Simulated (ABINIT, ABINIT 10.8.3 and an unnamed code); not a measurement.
## Excitons of TaNbAg2O6 (P4/mmm): kernels and approximations

Aim: the absorption spectrum of TaNbAg2O6 (P4/mmm) with electron-hole interaction, and what each part of the kernel does.

Main program and level: ABINIT 10.8.3 and the unnamed code; LDA and many-body steps on it, plane waves.

### 1. Set-up

The structure is tetragonal, space group P4/mmm (No. 123). Conventional cell: a = 4.009 Å, b = 4.009 Å, c = 8.022 Å, α = 90.00°, β = 90.00°, γ = 90.00°. Nearest to Ta lie 6 O at 1.99 to 2.00 Å. Nb has 6 O at 2.00 to 2.02 Å nearest. Nearest to Ag lie 12 O at 2.83 to 2.84 Å. Nearest to O lie 2 Nb at 2.00 Å. Nearest to O lie 2 Ta at 2.00 Å. Nearest to O lie 1 Ta at 1.99 Å and 1 Nb at 2.02 Å. Farther neighbours and most contacts between anions are not listed.

The cell and positions are those that the Materials Project relaxed with its own functionals (PBE, PBE+U or r2SCAN), kept fixed. Spin-orbit coupling is left out unless a step names it.

### 2. Empty states on the mesh, 2×2×1 mesh, 123 bands

This step: ABINIT 10.8.3; DFT, LDA, plane waves, norm-conserving pseudopotentials.

The sums over transitions need many empty states on a uniform mesh; this step solves for them.

Contents of run.abi:

```
acell 3*1.0 Angstrom
rprim 
  4.008597000000 0.000000000000 0.000000000000
  0.000000000000 4.008597000000 0.000000000000
  0.000000000000 0.000000000000 8.022233000000
ntypat 4
znucl 73 41 47 8
natom 10
typat 1 2 3 3 4 4 4 4 4 4
xred 
  0.500000000000 0.500000000000 0.500000000000
  0.500000000000 0.500000000000 0.000000000000
  0.000000000000 0.000000000000 0.750000000000
  0.000000000000 0.000000000000 0.250000000000
  0.500000000000 0.000000000000 0.000000000000
  0.500000000000 0.000000000000 0.500000000000
  0.500000000000 0.500000000000 0.748523000000
  0.500000000000 0.500000000000 0.251477000000
  0.000000000000 0.500000000000 0.000000000000
  0.000000000000 0.500000000000 0.500000000000
pp_dirpath "pseudos"
pseudos "Ta.upf, Nb.upf, Ag.upf, O.upf"
ecut 39
ngkpt 2 2 1
nshiftk 1
shiftk 0 0 0
kptopt 1
chksymbreak 0
iscf -2
irdden 1
istwfk *1
nband 123
nbdbuf 10
tolwfr 1e-09
nstep 60
prtvol 0
indata_prefix "in"
outdata_prefix "out"
tmpdata_prefix "tmp"
```

Run with:

```
> OMP_NUM_THREADS=1 mpirun -n 4 abinit run.abi > log
```

Numbers of over 12 decimals in the logs are rounded to 6 here.

What it wrote:

```text
.Version 10.8.3 of ABINIT. v10.8.2 released Aug 2026.

 Symmetries : space group P4/m m m (#123); Bravais tP (primitive tetrag.)
[... echo of the input left out ...]
== DATASET  1 ==================================================================
-   mpi_nproc: 4, omp_nthreads: 1 (-1 if OMP is not activated)
-    --> not optimal distribution: autoparal keyword recommended in input file <--

--- !DatasetInfo
iteration_state: {dtset: 1, }
dimensions: {natom: 10, nkpt: 3, mband: 123, nsppol: 1, nspinor: 1, nspden: 1, mpw: 10142, }
cutoff_energies: {ecut:  39.0, pawecutdg:  -1.0, }
[...]
1.33836    1.33924    1.33924    1.36612    1.37174    1.37836    1.39119    1.39139
   1.42170    1.43413    1.43413    1.43997    1.44124    1.45044    1.50114    1.51396
   1.51551    1.51741    1.52200
 prteigrs : prtvol=0 or 1, do not print more k-points.

== END DATASET(S) ==============================================================
================================================================================

 -outvars: echo values of variables after computation  --------
            nband         123
             nkpt           3
          spgroup         123
 [... the other variables as echoed above ...]

 Calculation completed.
```

Elapsed: 99 s, on 4 MPI ranks of Arm Neoverse N1, shared host; peak memory 0.42 GiB.

Numbers from this step:

| Quantity | Value |
| --- | --- |
| gap | 1.353 eV |
| k of the valence top | 0.5, 0, 0 |
| k of the conduction bottom | 0, 0, 0 |
| least direct gap | 1.543 eV |
| k points computed | 3 |
| lowest point of the top converged band, above the valence top | 31.36 eV |

On this mesh the gap is 1.353 eV.

The density comes from a self-consistent run that is not shown.

### 3. Screening, 2×2×1 mesh, 113 bands, screening to 98 eV

The RPA dielectric matrix is built and inverted for each q.

This step: RPA screening on LDA, plane waves, norm-conserving pseudopotentials.

run.abi: that of step 2 with these lines changed.

```diff
@@ -28,10 +28,11 @@
 chksymbreak 0
-iscf -2
-irdden 1
 istwfk *1
-nband 123
-nbdbuf 10
-tolwfr 1e-09
-nstep 60
-prtvol 0
+occopt 1
+irdwfk 1
+optdriver 3
+nband 113
+ecuteps 3.6
+inclvkb 2
+awtr 1
+symchi 1
 indata_prefix "in"
```

What it wrote:

```text
.Version 10.8.3 of ABINIT. v10.8.2 released Aug 2026.

 Symmetries : space group P4/m m m (#123); Bravais tP (primitive tetrag.)
[... echo of the input left out ...]
== DATASET  1 ==================================================================
-   mpi_nproc: 4, omp_nthreads: 1 (-1 if OMP is not activated)

--- !DatasetInfo
iteration_state: {dtset: 1, }
dimensions: {natom: 10, nkpt: 3, mband: 113, nsppol: 1, nspinor: 1, nspden: 1, mpw: 10142, }
cutoff_energies: {ecut:  39.0, pawecutdg:  -1.0, }
[...]
--------------------------------------------------------------------------------
[... chi0 elements left out ...]
 For q-point:  0.000010 0.000020 0.000030
  dielectric constant =  14.7848
  dielectric constant without local fields =  15.4283

  Average fulfillment of the sum rule on Im[epsilon] for q-point    1 :     34.78  [%]
[... wings left out ...]
  q-point number  2        q = ( 0.500000, 0.000000, 0.000000) [r.l.u.]
--------------------------------------------------------------------------------
[... chi0 elements left out ...]
  Average fulfillment of the sum rule on Im[epsilon] for q-point    2 :     37.22  [%]

 [... 1 further q-points ...]
```

Wall time 74 s (4 MPI ranks); peak memory 1.7 GiB.

This step gave:

- ε∞ with local fields, on this mesh, along the program's q direction: 14.78
- the same without local fields: 15.43
- plasma frequency: 32.71 eV
- plane waves in the screening matrix: 297

Local fields lower ε∞ by 4 %. On a Γ-centred mesh this coarse the value itself is usually too large, while a short band sum pulls it down.

### 4. Self-energy, 2×2×1 mesh, 113 bands, screening to 98 eV

The self-energy is evaluated for the states that the input lists, and the levels follow from it, in one-shot runs by the linearised quasiparticle equation.

This step: G0W0 on LDA, plane waves, norm-conserving pseudopotentials.

run.abi: that of step 3 with these lines changed.

```diff
@@ -31,8 +31,17 @@
 irdwfk 1
-optdriver 3
+optdriver 4
 nband 113
+gwcalctyp 0
+ecutsigx 39
+symsigma 1
+nkptgw 2
+kptgw 
+  0.5000000000 0.0000000000 0.0000000000
+  0.0000000000 0.0000000000 0.0000000000
+bdgw 
+  49 52
+  49 52
 ecuteps 3.6
-inclvkb 2
-awtr 1
-symchi 1
+irdscr 1
+ppmodel 1
 indata_prefix "in"
```

What it wrote:

```text
.Version 10.8.3 of ABINIT. v10.8.2 released Aug 2026.

 Symmetries : space group P4/m m m (#123); Bravais tP (primitive tetrag.)
[... echo of the input left out ...]
== DATASET  1 ==================================================================
-   mpi_nproc: 4, omp_nthreads: 1 (-1 if OMP is not activated)

--- !DatasetInfo
iteration_state: {dtset: 1, }
dimensions: {natom: 10, nkpt: 3, mband: 113, nsppol: 1, nspinor: 1, nspden: 1, mpw: 10142, }
cutoff_energies: {ecut:  39.0, pawecutdg:  -1.0, }
[...]
Band     E0 <VxcDFT>   SigX SigC(E0)      Z dSigC/dE  Sig(E)    E-E0       E
[...]
51   7.185 -16.383 -10.292  -4.112   0.805  -0.243 -14.790   1.592   8.778
       52   7.337 -12.228  -6.863  -3.900   0.825  -0.212 -11.019   1.209   8.546

== END DATASET(S) ==============================================================
================================================================================

 -outvars: echo values of variables after computation  --------
           etotal      0.0000000000E+00
            nband         113
             nkpt           3
          spgroup         123
 [... the other variables as echoed above ...]

 Calculation completed.
```

Run time: 17 s. Hardware: 4 MPI ranks; peak memory 1.1 GiB; 69 s of CPU time.

This step gave:

```yaml
g0w0_gap_on_the_points_computed: 2.398 eV
starting_gap_on_the_mesh: 1.353 eV
k_of_the_valence_top: 0.5, 0, 0
k_of_the_conduction_bottom: 0, 0, 0
least_direct_g0w0_gap_on_the_computed_points: 2.925 eV
```

The gap on the mesh goes from 1.35 eV to 2.40 eV, a correction of +1.05 eV.

The gap opens by 1.045 eV; the next steps shift the empty bands rigidly by 1.045 eV. The least direct G0W0 gap is 2.925 eV, so this shift leaves the direct transitions −0.34 eV off.

### 5. Excitons

Light makes an electron and a hole together. The Bethe-Salpeter equation adds their screened attraction and their exchange, in a window of bands around the gap.

This step: Bethe-Salpeter equation on LDA with a scissors shift, plane waves, norm-conserving pseudopotentials.

run.abi: that of step 4 with these lines changed.

```diff
@@ -31,17 +31,17 @@
 irdwfk 1
-optdriver 4
-nband 113
-gwcalctyp 0
-ecutsigx 39
-symsigma 1
-nkptgw 2
-kptgw 
-  0.5000000000 0.0000000000 0.0000000000
-  0.0000000000 0.0000000000 0.0000000000
-bdgw 
-  49 52
-  49 52
+optdriver 99
+bs_calctype 1
+mbpt_sciss 1.045 eV
+bs_loband 24
+nband 61
+bs_exchange_term 1
+bs_coulomb_term 11
+bs_coupling 0
+bs_algorithm 1
+bs_freq_mesh 0 9 0.05 eV
+zcut 0.15 eV
 ecuteps 3.6
+ecutwfn 19.5
+inclvkb 2
 irdscr 1
-ppmodel 1
 indata_prefix "in"
```

What it wrote:

```text
.Version 10.8.3 of ABINIT. v10.8.2 released Aug 2026.

 Symmetries : space group P4/m m m (#123); Bravais tP (primitive tetrag.)
[... echo of the input left out ...]
== DATASET  1 ==================================================================
-   mpi_nproc: 4, omp_nthreads: 1 (-1 if OMP is not activated)

--- !DatasetInfo
iteration_state: {dtset: 1, }
dimensions: {natom: 10, nkpt: 3, mband: 61, nsppol: 1, nspinor: 1, nspden: 1, mpw: 3591, }
cutoff_energies: {ecut:  19.5, pawecutdg:  -1.0, }
electrons: {nelect:   1.00000000E+02, charge:   0.00000000E+00, occopt:   1.00000000E+00, tsmear:   1.00000000E-02, }

 Exciton: Calculation of dielectric properties by solving the Bethe-Salpeter equation
 in frequency domain and reciprocal space on a transitions basis set.
 Based on a program developed by L. Reining, V. Olevano, F. Sottile,
 S. Albrecht, and G. Onida. Incorporated in ABINIT by M. Giantomassi.

.Using double precision arithmetic ; gwpc =  8

[... cell and pseudopotentials left out ...]
--------------------------------------------------------------------------------

 ==== K-mesh for the wavefunctions ====
 Number of points in the irreducible wedge :     3
[... list of points left out ...]
 Together with 16 symmetry operations and time-reversal symmetry
 yields     4 points in the full Brillouin Zone.

 ==== Q-mesh for the screening function ====
 Number of points in the irreducible wedge :     3
[... list of points left out ...]
 Together with 16 symmetry operations and time-reversal symmetry
 yields     4 points in the full Brillouin Zone.

 vcoul_init : cutoff-mode = AUXILIARY_FUNCTION
 q-points for optical limit:   1
     1)      0.000010    0.000020    0.000030
 setmesh: FFT mesh size selected  =    24x   24x   45
          total number of points  =        25920

 ==== Fundamental parameters for the solution of the Bethe-Salpeter equation: ====
 Algorithm: Direct diagonalization.
 Dimension of the v, W matrices,  npweps  = 297
 Cutoff for the wavefunctions,    npwwfn  = 3591
 Number of k-points in the IBZ,   nkibz   = 3
 Highest empty band included,     nband   = 61
 === Spin UP ===
 Number of resonant transitions          1188
 Lowest occupied state                   24
 Highest occupied state                  50
 Lowest unoccupied state                 51
 Highest unoccupied state                61
 Minimum frequency [eV]           Emin    =   0.00
 Maximum frequency [eV]           Emax    =   9.00
 Frequency step [eV]              dE      =   0.05
 Lorentzian broadening [eV]       eta     =   0.15
 RPA L0 with KS energies and KS wavefunctions
 Scissors operator energy [eV] =          1.04
 Local fields effects (v term) included
 Excitonic effects (W term) included
 Full W_GG' included
 W is read from an external SCR file
 Resonant-only calculation (Hermitian case)

 Calculating epsilon_Macro(q-->0,w), along the following directions:
 q = (  1.205623  0.000000  0.000000) [r.l.u.]
 q = (  0.000000  1.205623  0.000000) [r.l.u.]
 q = (  0.000000  0.000000  2.412761) [r.l.u.]
 q = (  1.205623  0.000000  0.000000) [r.l.u.]
 q = (  0.000000  1.205623  0.000000) [r.l.u.]
 q = (  0.000000  0.000000  2.412761) [r.l.u.]
 Number of electrons calculated from density =   99.9113; Expected =  100.0000
 average of density, n =  0.114852
 r_s =    1.2762
 omega_plasma =   32.6907 [eV]

. Writing resonant excitonic Hamiltonian on file out_BSR; file size=   0.01 [Gb].
 Direct diagonalization of the resonant excitonic Hamiltonian, Matrix size= 1188
. Using LAPACK sequential version.
 Excitonic eigenvalues in eV up to n=   32
   2.25508   2.25509   2.26577   2.27469   2.31083   2.34750   2.34790   2.41719
   2.45386   2.46673   2.46981   2.48409   2.51776   2.52988   2.61956   2.61997
   2.65443   2.69999   2.70000   2.78409   2.92275   2.92573   2.92777   2.94613
   2.94621   3.00366   3.05752   3.05816   3.05879   3.14706   3.36409   3.37531

 First excitonic eigenvalue=    2.26 [eV]
 Last  excitonic eigenvalue=   16.20 [eV]

 GW  direct gap       2.59  0.00 [eV]
 EXC direct gap       2.26  0.00 [eV]
 EXC binding energy   0.33  0.00 [eV]

 Excitonic eigenvalues up to the GW energy gap [eV]
  1 (  2.26  0.00)
  2 (  2.26  0.00)
  3 (  2.27  0.00)
  4 (  2.27  0.00)
  5 (  2.31  0.00)
  6 (  2.35  0.00)
[...]
12 (  2.48  0.00)
 13 (  2.52  0.00)
 14 (  2.53  0.00)

 Macroscopic dielectric function:
 omega [eV] <KS_RPA_nlf>  <GW_RPA_nlf>  <BSE>
   0.0000  13.9947   0.0000  10.3961   0.0000  12.0593   0.0000
   0.0500  14.0005   0.0358  10.3978   0.0103  12.0621   0.0170
   0.1000  14.0180   0.0720  10.4029   0.0207  12.0705   0.0340
   0.1500  14.0473   0.1087  10.4115   0.0311  12.0845   0.0512
   0.2000  14.0886   0.1464  10.4235   0.0416  12.1042   0.0686
   0.2500  14.1424   0.1854  10.4390   0.0523  12.1297   0.0863
   0.3000  14.2090   0.2261  10.4580   0.0631  12.1610   0.1044
   0.3500  14.2890   0.2689  10.4806   0.0741  12.1984   0.1229
   0.4000  14.3832   0.3142  10.5069   0.0853  12.2419   0.1420
   0.4500  14.4924   0.3628  10.5370   0.0968  12.2918   0.1617

 Writing KS-RPA macroscopic dielectric function without local fields to file: out_RPA_NLF_MDF
 Writing GW-RPA macroscopic dielectric function without local fields to file: out_GW_NLF_MDF
 Writing EXC Macroscopic dielectric function to file: out_EXC_MDF

== END DATASET(S) ==============================================================
================================================================================

 -outvars: echo values of variables after computation  --------
           etotal      0.0000000000E+00
            nband          61
             nkpt           3
          spgroup         123
 [... the other variables as echoed above ...]

 Calculation completed.
```

Elapsed: 2.7 min, on 4 MPI ranks; peak memory 0.75 GiB.

Numbers from this step:

| Quantity | Value |
| --- | --- |
| direct gap of the transition levels | 2.588 eV |
| transitions in the window | 1188 |
| first strong exciton (over a fiftieth of the strongest listed) | 2.255 eV |
| lowest state | 2.255 eV |
| binding of the lowest state below the direct gap | 0.3326 eV |
| Coulomb term of one mesh cell | 0.3449 eV |

The binding is 0.96 times the screened Coulomb term of one mesh cell (0.34 eV), so it is not shown settled.

The lowest state lies at 2.255 eV, 0.333 eV under the direct gap.

Lines within 3 meV are set at the lowest of them, and the highest group, which the list may cut short, is left out. Lines of the exciton spectrum (strongest = 100):

```
position (eV)  lines merged  oscillator strength, relative
        2.255             2                             69
        2.266             1                            0.0
        2.275             1                            0.0
        2.311             1                            0.0
        2.348             2                            0.1
        2.417             1                            0.0
        2.454             1                            0.0
        2.467             1                             54
        2.470             1                             54
        2.484             1                            100
        2.518             1                            0.1
        2.530             1                            0.0
```

The ε₂ has structure finer than the step of the table below, so its rows give means over 0.5 eV, whole bins alone (the curve runs from 0 to 9 eV). Peaks (eV: height): BSE 2.45: 30.0, 3.40: 25.0, 5.30: 11.6, 6.85: 17.3; no electron-hole interaction 2.80: 23.4, 4.10: 20.5, 5.75: 9.50, 7.25: 12.5, 8.00: 13.1; Kohn-Sham, no shift 1.75: 23.4, 3.05: 20.4, 4.70: 9.46, 6.20: 12.6, 6.95: 13.0, 8.65: 8.49.

Mean over the three Cartesian directions of q; broadening 0.15 eV; transition window only. Limits: finite bands, cutoff and mesh; d shell near the gap, gap tends to lie low; no spin-orbit coupling; coarse k mesh; exciton not shown settled in the k mesh. Table of ε₂ by photon energy; means over each step:

```
photon energy (eV)    BSE  no electron-hole interaction  Kohn-Sham, no shift
               0.5  0.186                         0.110                0.436
               1.0  0.476                         0.262                 1.68
               1.5   1.23                         0.560                 12.6
               2.0   6.83                          1.57                 11.4
               2.5   21.2                          10.9                 13.0
               3.0   11.4                          12.8                 17.9
               3.5   17.8                          12.2                 6.40
               4.0   8.10                          18.4                 3.19
               4.5   2.75                          7.29                 7.51
               5.0   6.03                          3.10                 4.62
               5.5   7.16                          7.09                 2.61
               6.0   3.84                          5.19                 7.20
               6.5   11.2                          2.65                 9.63
               7.0   12.8                          6.38                 10.2
               7.5   5.56                          9.93                 5.83
               8.0   4.70                          10.4                 4.84
               8.5   3.33                          6.13                 6.09
```

[end of part 1 of 2]

[Paths, hosts, dates, memory and timing lines, banners, echoed tables and standing remarks are left out of the program output.]

[Logs are printed without paths, hosts, clocks, repeated set-up lines and the standing remarks that a program may print on its own settings, such as how far it seeks lower states.]

[Runs of the session that timed out or met a known fault of the program may be left out.]

[Hosts, paths, dates, database ids (printed as entryN), source tags and the programs' standing remarks are cut or masked in the printed files.]

[G0W0 gaps are taken among the corrected bands and points alone; a level outside them can change the order at an edge.]

[Where the unnamed code stands beside ABINIT at settings called matched, ABINIT's density can come from a denser mesh and the files from another edition; pairs whose starting gaps differed by over 0.03 eV were left out, so agreement reads better than it is.]
